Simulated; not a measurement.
# Simulated XPS, UPS and emission spectra of MgSe

What would valence photoemission of MgSe look like, and what sets its shape?

Method: DFT, PBEsol, plane-wave PAW, default files, scalar-relativistic, in the first sound run; inputs show where later runs differ.

This is a report of a sequence of runs, with most program output left out.

The database entry behind the starting cell differs from later determinations by our own check (0.1 to 0.3 % short, probably kX units), so it need not match the best structure at ambient conditions.

## Step 1: Starting point

Symmetry: Fm-3m, No. 225, cubic system. The conventional cell has a = 5.451 Å, b = 5.451 Å, c = 5.451 Å, α = 90.00°, β = 90.00°, γ = 90.00°. Se has 6 Mg at 2.73 Å nearest. Nearest to Mg lie 6 Se at 2.73 Å. Farther neighbours and most contacts between anions are not listed.

## Step 2: Self-consistent run, DOS and bands

The base run gives the projected DOS, from which the spectra are built. The DOS is taken on a denser mesh than the density.

The input, input.yaml:

```yaml
crystal:
  lattice:
    - [0.0, 2.7255, 2.7255]
    - [2.7255, 0.0, 2.7255]
    - [2.7255, 2.7255, 0.0]
  atoms:
    - { symbol: Se, position: [0.5, 0.5, 0.5] }
    - { symbol: Mg, position: [0.0, 0.0, 0.0] }
kpoints:
  mp_grid: { grid: [10, 10, 10] }
  band_path:
    path:
      - [[0.0, 0.0, 0.0], [0.5, 0.0, 0.5], [0.625, 0.25, 0.625]]
      - [[0.375, 0.375, 0.75], [0.0, 0.0, 0.0], [0.5, 0.5, 0.5], [0.5, 0.25, 0.75], [0.5, 0.0, 0.5]]
    npoints: 15
scf:
  occupations: { method: fermi_dirac, width: 0.02 }
  n_extra_bands: 8
hamiltonian:
  xc: pbesol
  pseudopotentials: { kind: paw }
output:
  forces: true
  stress: true
  dos:
    projected: true
    de: 0.05
    e_range: [-36, 12]
    nscf_kmesh: { grid: [16, 16, 16] }
  fatbands: true
```

Command:

```console
$ dft run input.yaml --threads 2 --pin off --max-ram 4096MiB --backend cpu --events-out ev --progress --plain --runs-dir out
```

Run time: 4.6 s. Hardware: 2 threads of Arm Neoverse V1, shared host; peak memory 0.32 GiB; 8.8 s of CPU time.

Numbers from this step:

| Quantity | Value |
| --- | --- |
| free energy | -7338.7844 eV |
| Fermi energy | 8.567 eV |
| symmetry operations | 48 |
| pressure | -0.04858 GPa |
| gap on the k-mesh | 1.775 eV |
| zero of energy | valence-band maximum |
| share of occupied states in no projected shell | 0.0192 of the occupied states in the window |
| gap on the path | 1.775 eV |
| least direct gap on the path | 2.499 eV |
| valence top on path | 0 eV |

The electronic bands at the labelled points (eV, zero at the valence-band maximum; v1 is the highest filled band, c1 the lowest empty one):

```csv
point,v4,v3,v2,v1,c1,c2
Γ,-12.97,0.00,0.00,0.00,2.50,7.36
0.47 of the way,-12.40,-2.58,-0.96,-0.96,4.24,5.17
X,-11.52,-4.30,-1.80,-1.80,1.77,3.85
0.53 of the way,-11.52,-4.16,-2.47,-1.70,2.32,4.58
U,-11.53,-3.81,-3.36,-1.45,3.00,6.21
jump to K,-11.53,-3.81,-3.36,-1.45,3.00,6.21
0.53 of the way,-12.35,-3.09,-1.42,-0.23,5.14,6.54
Γ,-12.97,0.00,0.00,0.00,2.50,7.36
0.53 of the way,-12.42,-3.26,-0.35,-0.35,4.01,6.92
L,-11.84,-4.98,-0.59,-0.59,3.71,6.06
0.47 of the way,-11.69,-4.53,-2.12,-1.14,4.78,5.22
W,-11.49,-3.35,-3.35,-2.57,4.53,6.93
0.47 of the way,-11.50,-4.02,-2.44,-2.27,3.02,5.11
X,-11.52,-4.30,-1.80,-1.80,1.77,3.85
```

Of the projections kept (Se s, Se p, Mg s, not projected), the largest for each band there; the rest of the weight can lie on other orbitals:

```csv
point,v4,v3,v2,v1,c1,c2
Γ,Se s 0.62,Se p 0.99,Se p 0.99,Se p 0.99,Mg s 0.62,not projected 1.00
X,Se s 0.95,Se p 0.98,Se p 0.97,Se p 0.97,Mg s 0.93,not projected 1.00
U,Se s 0.99,Se p 0.97,Se p 0.80,Se p 0.97,Mg s 0.61,not projected 0.79
K,Se s 0.99,Se p 0.97,Se p 0.80,Se p 0.97,Mg s 0.61,not projected 0.79
Γ,Se s 0.62,Se p 0.99,Se p 0.99,Se p 0.99,Mg s 0.62,not projected 1.00
L,Se s 0.99,Se p 0.72,Se p 0.99,Se p 0.99,not projected 0.99,not projected 1.00
```

The DOS has structure finer than the step of the table below, so its rows give means over 1 eV, whole bins alone (the curve runs from -14.4 to 10.8 eV). Peaks (eV: height): total -11.6: 3.28, -4.0: 2.98, 4.5: 2.13, 5.9: 1.94; Se 4p -4.0: 2.48, -0.7: 1.81; Se 4s -11.6: 3.18; Mg 3s -12.1: 0.164, -4.0: 0.402, 4.5: 0.716, 8.8: 0.169; Mg 3p* 5.9: 1.68, 6.8: 1.57, 7.6: 1.43, 8.7: 1.36.

* holds the states left over by the projection beside any projected weight of its own. The DOS by E, zero at the valence-band maximum; means over each step; values in states/eV/cell:

```csv
E (eV),total,Se 4p,Se 4s,Mg 3s,Mg 3p*
-13,0.154,0.00113,0.106,0.0472,5.4e-6
-12,1.73,0.0150,1.58,0.130,0.00566
-11,0.117,2.7e-4,0.114,0.00191,4.5e-4
-10,0,0,0,0,0
-9,0,0,0,0,0
-8,0,0,0,0,0
-7,0,0,0,0,0
-6,0,0,0,0,0
-5,0.195,0.144,0.00215,0.0485,7.9e-4
-4,1.41,1.14,0.0393,0.214,0.0154
-3,0.815,0.705,0.0265,0.0613,0.0219
-2,1.43,1.31,0.0135,0.0560,0.0492
-1,1.77,1.70,0.00484,0.0145,0.0537
0,0.381,0.373,5.1e-4,5.6e-4,0.00708
1,0,0,0,0,0
2,0.0667,0.00433,0.00268,0.0547,0.00497
3,0.325,0.0386,0.0138,0.209,0.0635
4,1.13,0.136,0.0429,0.438,0.514
5,0.917,0.0743,0.0237,0.185,0.633
6,1.40,0.0664,0.00566,0.112,1.21
7,1.43,0.0458,0.00729,0.0649,1.32
8,1.32,0.0542,0.00773,0.0858,1.17
9,1.31,0.0707,0.00433,0.138,1.09
10,0.917,0.0210,0.00170,0.0286,0.866
```

Sums over each group's atoms; a table of it gives point samples, which can step over narrow peaks. DOS of the group against E, zero at the valence-band maximum; values in states/eV:

```csv
E (eV),Se1: Se 4p,Se1: Se 4s,Mg2: Mg 3s
-13.5,0,0,0
-13.0,8.7e-5,0.0306,0.0177
-12.5,0.00589,0.408,0.143
-12.0,0.0169,1.29,0.156
-11.5,0.00862,1.95,0.0363
-11.0,0,0,0
-10.5,0,0,0
-10.0,0,0,0
-9.5,0,0,0
-9.0,0,0,0
-8.5,0,0,0
-8.0,0,0,0
-7.5,0,0,0
-7.0,0,0,0
-6.5,0,0,0
-6.0,0,0,0
-5.5,0,0,0
-5.0,0.0449,2.3e-4,0.0170
-4.5,0.515,0.0112,0.158
-4.0,2.15,0.0618,0.356
-3.5,0.440,0.0365,0.0799
-3.0,0.770,0.0264,0.0638
-2.5,0.887,0.0190,0.0495
-2.0,1.24,0.0135,0.0626
-1.5,1.70,0.00842,0.0368
-1.0,1.73,0.00462,0.0121
-0.5,1.32,0.00204,0.00227
0.0,0.150,1.0e-4,1.2e-4
0.5,0,0,0
1.0,0,0,0
1.5,0,0,0
2.0,0.00249,0.00270,0.0548
2.5,0.0157,0.00667,0.135
3.0,0.0374,0.0140,0.210
3.5,0.0665,0.0213,0.278
4.0,0.119,0.0411,0.399
4.5,0.217,0.0659,0.604
5.0,0.0396,0.0159,0.0948
5.5,0.0574,0.00284,0.108
6.0,0.0709,0.00661,0.117
6.5,0.0520,0.00603,0.0890
7.0,0.0458,0.00809,0.0624
7.5,0.0428,0.00688,0.0534
8.0,0.0499,0.00732,0.0806
8.5,0.0696,0.00662,0.126
9.0,0.0707,0.00401,0.141
9.5,0.0457,0.00203,0.0879
10.0,0.0184,0.00177,0.0215
10.5,0.0216,0.00158,0.0318
```

This run's widths, added to any smearing of the DOS itself: Gaussian 0.6 eV, Lorentzian 0.2 eV plus 0.08 an eV of depth. Table of intensity by binding energy, zero at the valence-band maximum; values in % of the maximum within 13 eV:

```csv
binding energy (eV),21.2 eV,40.8 eV,60 eV,1486.7 eV,5414.7 eV
-1,2.98,3.07,3.23,3.19,2.37
0,28.4,28.2,28.1,28.4,20.0
1,99.1,98.9,98.6,99.0,69.2
2,78.1,79.6,81.2,79.5,56.2
3,48.9,51.4,54.5,51.9,37.8
4,60.8,65.9,71.6,65.4,47.6
5,15.5,17.3,19.4,17.2,12.7
6,3.11,3.67,4.58,4.20,3.60
7,1.42,1.98,3.03,2.83,2.89
8,0.847,1.63,3.19,3.00,3.52
9,0.570,1.94,4.72,4.45,5.70
10,0.412,3.59,10.1,9.61,12.9
11,-,12.5,38.0,36.2,49.4
12,-,24.6,74.1,69.6,94.9
13,-,9.25,26.9,24.5,33.1
14,-,2.85,8.12,7.45,10.0
```

Maxima picked by a test of local sharpness, so broad peaks and shoulders can be missing; peaks within 0.45 eV of a curve's cut are left out. Valence peaks, by row:

```csv
photon energy (eV),binding energy (eV),height (% of the maximum within 13 eV),main shell,its share (%)
21.2,3.949,61.17,Se 4p,98.94
21.2,1.149,100,Se 4p,99.82
40.8,11.8,25.53,Se 4s,89.06
40.8,3.949,66.23,Se 4p,89.51
40.8,1.149,100,Se 4p,97.79
60,11.8,77.52,Se 4s,94.23
60,3.949,71.96,Se 4p,80.41
60,1.199,100,Se 4p,95.33
1487,11.8,73.28,Se 4s,97.76
1487,3.949,65.87,Se 4p,90.8
1487,1.149,100,Se 4p,98.65
5415,11.8,100,Se 4s,98.91
5415,3.949,48.01,Se 4p,86.54
5415,1.149,70.04,Se 4p,97.85
```

Shapes are the site's partial DOS without matrix elements, which overweights lines from ligand s bands. Table of intensity by emission energy less the core level's binding energy, zero at the valence-band maximum; read off at these points; values in % of the unpolarised maximum:

```csv
emission energy less the core level's binding energy (eV),Se K-beta valence,Se L3-N1,"Mg L2,3"
-14.00,2.01,20.6,4.96
-13.50,2.23,31.6,9.88
-13.00,2.50,50.1,21.8
-12.50,2.79,75.8,36.8
-12.22,2.95,90.0,40.1
-12.00,3.08,97.5,38.3
-11.82,3.19,99.9,34.2
-11.50,3.38,93.4,23.7
-11.00,3.70,66.1,10.6
-10.50,4.08,40.9,5.25
-10.00,4.58,25.7,3.18
-9.50,5.21,17.2,2.22
-9.00,6.03,12.2,1.72
-8.50,7.09,9.04,1.46
-8.00,8.49,7.00,1.35
-7.50,10.4,5.61,1.38
-7.00,13.0,4.64,1.56
-6.50,16.7,3.98,2.00
-6.00,22.2,3.58,3.05
-5.50,30.2,3.46,6.56
-5.00,41.2,3.80,25.0
-4.50,54.1,4.78,68.9
-4.00,65.6,5.90,98.9
-3.50,73.9,6.02,56.4
-3.00,81.0,5.30,34.6
-2.50,88.9,4.41,28.7
-2.00,96.5,3.56,29.4
-1.50,100.0,2.79,19.9
-1.00,95.1,2.14,8.51
-0.50,80.8,1.61,2.79
0.00,61.3,1.24,1.11
0.50,43.3,1.00,0.668
1.00,30.4,0.860,0.521
```

Window up to 10.8 eV. Shell moments, by row:

```csv
element,shell,occupied states an atom,centre of occupied part (eV),rms width of occupied part (eV),centre up to the window's top (eV),rms width up to the window's top (eV)
Se,4s,1.884,-11.46,1.849,-10.55,4.18
Se,4p,5.386,-2.204,1.413,-1.477,2.773
Mg,3s,0.5744,-6.268,4.096,1.751,6.001
Mg,3p*,0.1542,-2.293,2.169,7.262,2.389
```

Shapes are the site's partial DOS without matrix elements, which overweights lines from ligand s bands. Emission peaks, by row:

```csv
line,energy (eV),height (%)
Se K-beta valence,-1.499,100
Se L3-N1,-11.8,100
"Mg L2,3",-12.2,40.18
"Mg L2,3",-4.049,100
"Mg L2,3",-2.149,29.91
```

The broadened DOS, unweighted empty DOS by E, zero at the valence-band maximum; read off at these points:

```csv
E (eV),"broadened DOS, unweighted empty DOS (states/eV/cell)"
1.000,2.2e-5
1.250,4.9e-4
1.500,0.00483
1.750,0.0236
2.000,0.0648
2.250,0.120
2.500,0.180
2.750,0.248
3.000,0.324
3.250,0.411
3.500,0.529
3.750,0.737
4.000,1.08
4.250,1.45
4.426,1.56
4.500,1.52
4.750,1.18
5.000,0.819
5.250,0.781
5.500,1.06
5.750,1.36
6.000,1.43
6.250,1.38
6.500,1.42
6.750,1.49
6.826,1.49
7.000,1.45
7.250,1.37
7.500,1.40
7.750,1.38
8.000,1.27
8.250,1.26
8.500,1.39
8.626,1.43
8.750,1.42
9.000,1.29
9.250,1.12
9.500,0.990
9.750,0.905
10.000,0.907
```

Recipe: projected DOS times atomic cross section and asymmetry factor (unpolarised light, 45° from the beam), occupied states only, Fermi edge at 77 K, a Lorentzian width of 0.2 eV growing by 0.08 eV per eV of binding energy, and a resolution of 0.6 eV. Curves are cut 10 eV under the photon energy, above any shell that the free atom's threshold puts out of reach, or at the lower edge of the window: 10.6 eV at 21.2 eV, 14.4 eV at 40.8 eV, 14.4 eV at 60 eV, 14.4 eV at 1486.7 eV and 14.4 eV at 5414.7 eV. A star in tables and legends marks shells that hold the states left over by the projection (1.9 % of the filled ones), a stand-in for orbitals that the files don't project on. Matrix elements of the solid and inelastic losses aren't modelled, nor non-dipole terms, which matter above 3 keV.

Share of each shell in the spectrum's area (%), by photon energy:

```csv
shell,21.2 eV,40.8 eV,60 eV,1486.7 eV,5414.7 eV
Se 4s,0.0,13.2,32.3,33.1,49.7
Se 4p,99.5,81.4,60.3,65.1,49.1
Mg 3s,0.4,4.6,6.3,1.7,1.2
```

Cross sections used, in Mb an electron:

```csv
shell,21.2 eV,40.8 eV,60 eV,1486.7 eV,5414.7 eV
Se 4s,-,0.075,0.091,0.0011,8.1e-5
Se 4p,2.0,0.14,0.044,6.9e-4,2.4e-5
Mg 3s,0.12,0.085,0.058,1.8e-4,6.3e-6
```

At this level the gap is 1.78 eV on the path.

## Step 3: With spin–orbit coupling

This step: DFT, PBEsol, plane-wave PAW, default files, with spin-orbit coupling.

Spin–orbit coupling splits and shifts levels of heavy atoms, so the bands are solved again with spinors.

input.yaml: that of step 2 with these lines changed.

```diff
@@ -17,6 +17,6 @@
   occupations: { method: fermi_dirac, width: 0.02 }
-  n_extra_bands: 8
+  n_extra_bands: 16
 hamiltonian:
   xc: pbesol
-  pseudopotentials: { kind: paw }
+  pseudopotentials: { kind: paw_fr }
 output:
@@ -29,2 +29,6 @@
     nscf_kmesh: { grid: [16, 16, 16] }
+    method: { smearing: { sigma: 0.08, scheme: gaussian } }
   fatbands: true
+magnetization:
+  noncollinear: true
+  spin_orbit: true
```

It took 50 s on 2 threads; peak memory 0.51 GiB; 100 s of CPU time.

Numbers from this step:

| Quantity | Value |
| --- | --- |
| free energy | -7338.9794 eV |
| Fermi energy | 8.630 eV |
| pressure | -0.03714 GPa |
| gap on the k-mesh | 1.635 eV |
| share of occupied states in no projected shell | 0.0191 of the occupied states in the window |
| gap on the path | 1.635 eV |
| least direct gap on the path | 2.361 eV |

Electronic bands along the path, in eV, zero at the valence-band maximum; v1 is the highest filled band, c1 the lowest empty one:

```csv
point,v4,v3,v2,v1,c1,c2,c3,c4
Γ,0.00,0.00,0.00,0.00,2.36,2.36,7.21,7.21
0.47 of the way,-1.21,-1.21,-0.98,-0.98,4.10,4.10,5.03,5.03
X,-2.04,-2.04,-1.83,-1.83,1.64,1.64,3.71,3.71
0.53 of the way,-2.62,-2.62,-1.82,-1.82,2.18,2.18,4.44,4.44
U,-3.50,-3.50,-1.58,-1.58,2.86,2.86,6.07,6.07
jump to K,-3.50,-3.50,-1.58,-1.58,2.86,2.86,6.07,6.07
0.53 of the way,-1.56,-1.56,-0.36,-0.36,5.00,5.00,6.39,6.39
Γ,0.00,0.00,0.00,0.00,2.36,2.36,7.21,7.21
0.53 of the way,-0.63,-0.63,-0.36,-0.36,3.88,3.88,6.78,6.78
L,-0.86,-0.86,-0.60,-0.60,3.57,3.57,5.92,5.92
0.47 of the way,-2.27,-2.27,-1.27,-1.27,4.63,4.63,5.08,5.08
W,-3.42,-3.42,-2.70,-2.70,4.39,4.39,6.79,6.79
0.47 of the way,-2.62,-2.62,-2.38,-2.38,2.88,2.88,4.97,4.97
X,-2.04,-2.04,-1.83,-1.83,1.64,1.64,3.71,3.71
```

Of the projections kept (Se s, Se p, Mg s, not projected), the largest for each band there; the rest of the weight can lie on other orbitals:

```csv
point,v4,v3,v2,v1,c1,c2,c3,c4
Γ,Se p 0.99,Se p 0.99,Se p 0.99,Se p 0.99,Mg s 0.62,Mg s 0.62,not projected 1.00,not projected 1.00
X,Se p 0.97,Se p 0.97,Se p 0.97,Se p 0.97,Mg s 0.93,Mg s 0.93,not projected 1.00,not projected 1.00
U,Se p 0.81,Se p 0.81,Se p 0.97,Se p 0.97,Mg s 0.61,Mg s 0.61,not projected 0.79,not projected 0.79
K,Se p 0.81,Se p 0.81,Se p 0.97,Se p 0.97,Mg s 0.61,Mg s 0.61,not projected 0.79,not projected 0.79
Γ,Se p 0.99,Se p 0.99,Se p 0.99,Se p 0.99,Mg s 0.62,Mg s 0.62,not projected 1.00,not projected 1.00
L,Se p 0.99,Se p 0.99,Se p 0.99,Se p 0.99,not projected 0.99,not projected 0.99,not projected 1.00,not projected 1.00
```

The DOS has structure finer than the step of the table below, so its rows give means over 1 eV, whole bins alone (the curve runs from -14.8 to 10.6 eV). Peaks (eV: height): total -11.8: 3.26, -4.2: 2.50, -1.4: 2.08, 4.3: 2.05; Se 4p -4.2: 2.07, -2.5: 1.29, -1.7: 1.89, -1.4: 1.98; Se 4s -11.8: 3.16; Mg 3s -4.2: 0.335, 3.2: 0.429, 3.9: 0.570, 4.3: 0.653; Mg 3p* 5.7: 1.68, 6.6: 1.55, 6.9: 1.67, 10.0: 1.56.

* holds the states left over by the projection beside any projected weight of its own. Table of DOS by E, zero at the valence-band maximum; means over each step; values in states/eV/cell:

```csv
E (eV),total,Se 4p,Se 4s,Mg 3s,Mg 3p*
-14,0,0,0,0,0
-13,0.246,0.00218,0.174,0.0696,1.0e-5
-12,1.74,0.0142,1.61,0.109,0.00512
-11,0.0115,1.9e-5,0.0112,1.7e-4,4.4e-5
-10,0,0,0,0,0
-9,0,0,0,0,0
-8,0,0,0,0,0
-7,0,0,0,0,0
-6,0,0,0,0,0
-5,0.330,0.246,0.00428,0.0782,0.00161
-4,1.36,1.11,0.0418,0.194,0.0160
-3,0.883,0.774,0.0238,0.0596,0.0255
-2,1.52,1.41,0.0123,0.0524,0.0528
-1,1.64,1.58,0.00428,0.0102,0.0476
0,0.263,0.257,5.2e-4,6.2e-4,0.00466
1,1.0e-4,0,4.7e-6,9.3e-5,2.2e-6
2,0.0988,0.00700,0.00398,0.0796,0.00815
3,0.397,0.0491,0.0176,0.242,0.0886
4,1.22,0.141,0.0452,0.430,0.603
5,0.953,0.0680,0.0171,0.156,0.711
6,1.37,0.0579,0.00578,0.0934,1.21
7,1.44,0.0494,0.00763,0.0710,1.31
8,1.37,0.0608,0.00762,0.103,1.20
9,1.14,0.0594,0.00331,0.115,0.964
10,0.989,0.0207,0.00178,0.0276,0.939
```

The two runs compared:

```csv
quantity,this run,base run,difference
gap on the path (eV),1.6353,1.7751,-0.140
least direct gap on the path (eV),2.361,2.4993,-0.138
gap on the k-mesh (eV),1.6353,1.7751,-0.140
```

The two runs differ clearly in the gap on the path: 1.64 eV against 1.78 eV.

## Step 4: A hybrid functional

This step: DFT, PBE0, plane-wave PAW, default files, scalar-relativistic.

Exact exchange corrects much of the semilocal gap error, at a far higher cost.

The input, input.yaml:

```yaml
crystal:
  lattice:
    - [0.0, 2.7255, 2.7255]
    - [2.7255, 0.0, 2.7255]
    - [2.7255, 2.7255, 0.0]
  atoms:
    - { symbol: Se, position: [0.5, 0.5, 0.5] }
    - { symbol: Mg, position: [0.0, 0.0, 0.0] }
kpoints:
  mp_grid: { grid: [8, 8, 8] }
scf:
  occupations: { method: fermi_dirac, width: 0.02 }
  n_extra_bands: 8
hamiltonian:
  xc: pbe0
  pseudopotentials: { kind: paw }
output:
  forces: true
  dos:
    projected: true
    de: 0.05
    e_range: [-36, 12]
    method: { smearing: { sigma: 0.15, scheme: gaussian } }
```

Wall time 19 s (2 threads); peak memory 2.3 GiB; 36 s of CPU time.

Numbers from this step:

```yaml
free_energy: -7397.4654 eV
fermi_energy: 8.523 eV
gap_on_the_k_mesh: 3.366 eV
share_of_occupied_states_in_no_projected_shell: 0.0167 of the occupied states in the window
```

The two runs compared:

```csv
quantity,this run,base run,difference
gap on the k-mesh (eV),3.3661,1.7751,1.59
```

One result that differs is the gap on the k-mesh, 3.37 eV against 1.78 eV.

(Part 1 of 3 ends here.)

[Logs are printed without paths, hosts, clocks, repeated set-up lines and the standing remarks that a program may print on its own settings, such as how far it seeks lower states.]

[Hosts, paths, dates, database ids (printed as entryN), source tags and the programs' standing remarks are cut or masked in the printed files.]

[Maps of the electrostatic potential energy from the program leave out the sawtooth potential of an applied field or a dipole correction, so their vacuum need not be flat; work functions include it.]

[Peak lists hold at most the 14 tallest peaks of each spectrum; further lines can be left out.]
